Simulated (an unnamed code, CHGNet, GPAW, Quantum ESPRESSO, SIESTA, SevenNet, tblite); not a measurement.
# Forces in P3N5 (Imm2) (96 atoms), program by program

One geometry of P3N5 (Imm2) (96 atoms) is solved by several programs and methods. How far do their forces lie from a plane-wave PBE run?

Results are calculated, not measured.

## Step 1: The cell

The cell holds 96 atoms (36 P and 60 N), with edges of 7.84, 12.87 and 8.80 Å. Recipe: P3N5, space group Imm2, structure from the Crystallography Open Database, 3 x 1 x 2 conventional cells; positions as listed. Then every atom was moved at random, 0.02 Å r.m.s. a Cartesian component. The density is 3.66 g/cm³.

## Step 2: The reference input

Quantum ESPRESSO 7.5: Kohn-Sham DFT, PBE, SSSP efficiency 1.3.0 pseudopotentials, plane waves. Its input, pw.in:

```
&control
  calculation = 'scf'
  pseudo_dir = './pseudo'
  outdir = './tmp'
  disk_io = 'none'
  tprnfor = .true.
  tstress = .true.
/
&system
  ibrav = 0
  nat = 96
  ntyp = 2
  ecutwfc = 60
  ecutrho = 480
  nosym = .true.
  occupations = 'smearing'
  smearing = 'fd'
  degauss = 0.003675
/
&electrons
  conv_thr = 4.8e-07
  electron_maxstep = 100
  mixing_beta = 0.2
  mixing_mode = 'local-TF'
  diagonalization = 'david'
/
ATOMIC_SPECIES
P 30.974 P.upf
N 14.007 N.upf
CELL_PARAMETERS angstrom
7.83930 0.00000 0.00000
0.00000 12.87210 0.00000
0.00000 0.00000 8.80060
ATOMIC_POSITIONS crystal
P 0.99881 0.32021 0.26868
P 0.00218 0.68041 0.26958
P 0.16772 0.81976 0.02129
P 0.16417 0.18182 0.01962
[... 90 atom lines left out ...]
N 0.83343 0.72904 0.89243
N 0.83163 0.27508 0.89143
K_POINTS gamma
```

```console
$ OMP_NUM_THREADS=1 mpirun -np 4 pw.x -in pw.in > output.txt
```

Elapsed: 3.7 min, on 4 MPI ranks of Arm Neoverse V2, shared host; peak memory 3.2 GiB.

It converged with an r.m.s. force component of 1.3 eV/Å and a pressure of 8.0 GPa.

Its highest filled and lowest empty levels lie 2.54 eV apart on its k-points.

## Step 3: The other programs

- CHGNet: machine-learned potential, published weights.
- GPAW 26.7.0: PAW with atomic orbitals (LCAO), plane waves or a real-space grid of spacing h.
- SIESTA 5.4.2: numerical atomic orbitals, whose automatically made sets are far from complete, with PseudoDojo norm-conserving potentials that we converted to its format (checked against plane waves on the same files for H, C, O, Si, Ge and Ca alone); labels give functional, basis size, energy shift and mesh cutoff.
- SevenNet: machine-learned potential, published weights.
- tblite 0.8.0: extended tight binding, driven from Python.

All use the same cell and atoms, and the electronic-structure runs the same k-mesh.

## Step 4: All runs compared

Differences are against the reference: forces as r.m.s. over components, share as that over the reference's r.m.s. force, slope as the fitted ratio of a run's forces to the reference's.

| run | Δ force, r.m.s. (meV/Å) | share (%) | slope | Δ pressure (GPa) | Δ gap (eV) | cores | CPU time | memory (GiB) |
| --- | --- | --- | --- | --- | --- | --- | --- | --- |
| reference | - | - | - | - | - | 4 | 15 min | 3.2 |
| CHGNet r2SCAN potential | 289 | 22.0 | 0.910 | -9.92 | - | 1 | - | - |
| GPAW PBE, LCAO dzp, h 0.18 Å | 277 | 21.1 | 1.065 | - | -0.0904 | 2 | - | - |
| GPAW PBE, LCAO dzp, h 0.28 Å (coarse) | 1638 | 125 | 0.920 | - | -0.112 | 1 | - | - |
| GPAW PBE, LCAO sz(dzp), h 0.18 Å (coarse) | 1546 | 118 | 1.248 | - | 0.242 | 1 | - | - |
| GPAW PBE, grid h 0.2 Å | 105 | 8.02 | 1.016 | - | 0.0024 | 2 | - | - |
| SIESTA PBE, DZP, shift 0.01 Ry, mesh 500 Ry | 154 | 11.7 | 1.053 | 4.30 | -0.193 | 4 | - | - |
| SIESTA PBE, DZP, shift 0.04 Ry, mesh 500 Ry (coarse) | 157 | 12.0 | 1.045 | -11.5 | -0.0796 | 2 | - | - |
| SevenNet 0 potential | 399 | 30.4 | 0.910 | -1.29 | - | 1 | - | - |
| SevenNet l3i5 potential | 137 | 10.5 | 0.944 | -2.66 | - | 1 | - | - |
| tblite GFN1-xTB | 745 | 56.8 | 0.713 | 9.98 | - | 1 | - | - |
| tblite GFN2-xTB | 626 | 47.7 | 0.735 | -1.63 | - | 1 | - | - |

Rows marked coarse were listed beforehand as settings not expected to be converged; some can still land near the reference.

CPU time is summed over cores on shared hosts, so it is rough.

## Step 5: Findings

Forces lie from 8.0 % (GPAW PBE, grid h 0.2 Å) to 125 % (GPAW PBE, LCAO dzp, h 0.28 Å, coarse) of the reference's r.m.s. force of 1.3 eV/Å away from it. Other PBE runs on plane waves or a grid: GPAW PBE, grid h 0.2 Å 8.0 % of the r.m.s. force; potentials, cutoffs or grids differ between them, and this table alone doesn't tell which side is nearer the exact PBE result. The PBE runs in local orbitals, coarse settings apart, differ by 12 % (SIESTA PBE, DZP, shift 0.01 Ry, mesh 500 Ry) to 21 % (GPAW PBE, LCAO dzp, h 0.18 Å); basis, grid and potentials can all enter. Tight binding differs by 48 % (tblite GFN2-xTB) to 57 % (tblite GFN1-xTB); it is another model, with fitted parameters of its own, and the xTB methods hold dispersion.

Machine-learned potentials differ by 10 % (SevenNet l3i5 potential) to 30 % (SevenNet 0 potential); they were trained on other programs' data, some at another functional. Runs with settings chosen to be coarse differ by 12 % (SIESTA PBE, DZP, shift 0.04 Ry, mesh 500 Ry) to 125 % (GPAW PBE, LCAO dzp, h 0.28 Å), their programs' other errors included. From GPAW PBE, LCAO dzp, h 0.28 Å to the finer GPAW PBE, LCAO dzp, h 0.18 Å the share falls from 125 to 21 %. Pressures at PBE, coarse settings apart, lie +4.30 GPa from the reference's. Gaps at PBE, coarse settings apart, lie -0.19 to +0.00 eV from the reference's, on k-points that hold the band edges only if these fold onto them.

Caveats: Periodic xTB results under one method name differ between programs and library versions. The reference's pressure holds the uncorrected Pulay stress of its 60 Ry basis, so small pressure differences may be the reference's own error. Machine-learned potentials mimic data converged in k, so the reference's own k-point error enters their differences. The reference's stress is far from hydrostatic: its diagonal is 14.1, 7.7, 2.2 GPa, compression counted positive. The electronic-structure runs sample only Γ, in a cell whose shortest periodic width is 8 Å. The reference's pressure of 8.0 GPa reflects the volume that the recipe set, positions that aren't this level's minimum and the coarse k-sampling. Where levels are smeared, the DFT runs use Fermi–Dirac occupations at 580 K (0.05 eV), and energies are free energies. The atoms were displaced at random, and shares hang on the size of the forces that this gives. The reference's cutoffs and mesh weren't converged further here.

[Logs are printed without paths, hosts, clocks, repeated set-up lines and the standing remarks that a program may print on its own settings, such as how far it seeks lower states.]

[Hosts, paths, dates, database ids (printed as entryN), source tags and the programs' standing remarks are cut or masked in the printed files.]

[Cells were taken only where this reference lay near another plane-wave run.]
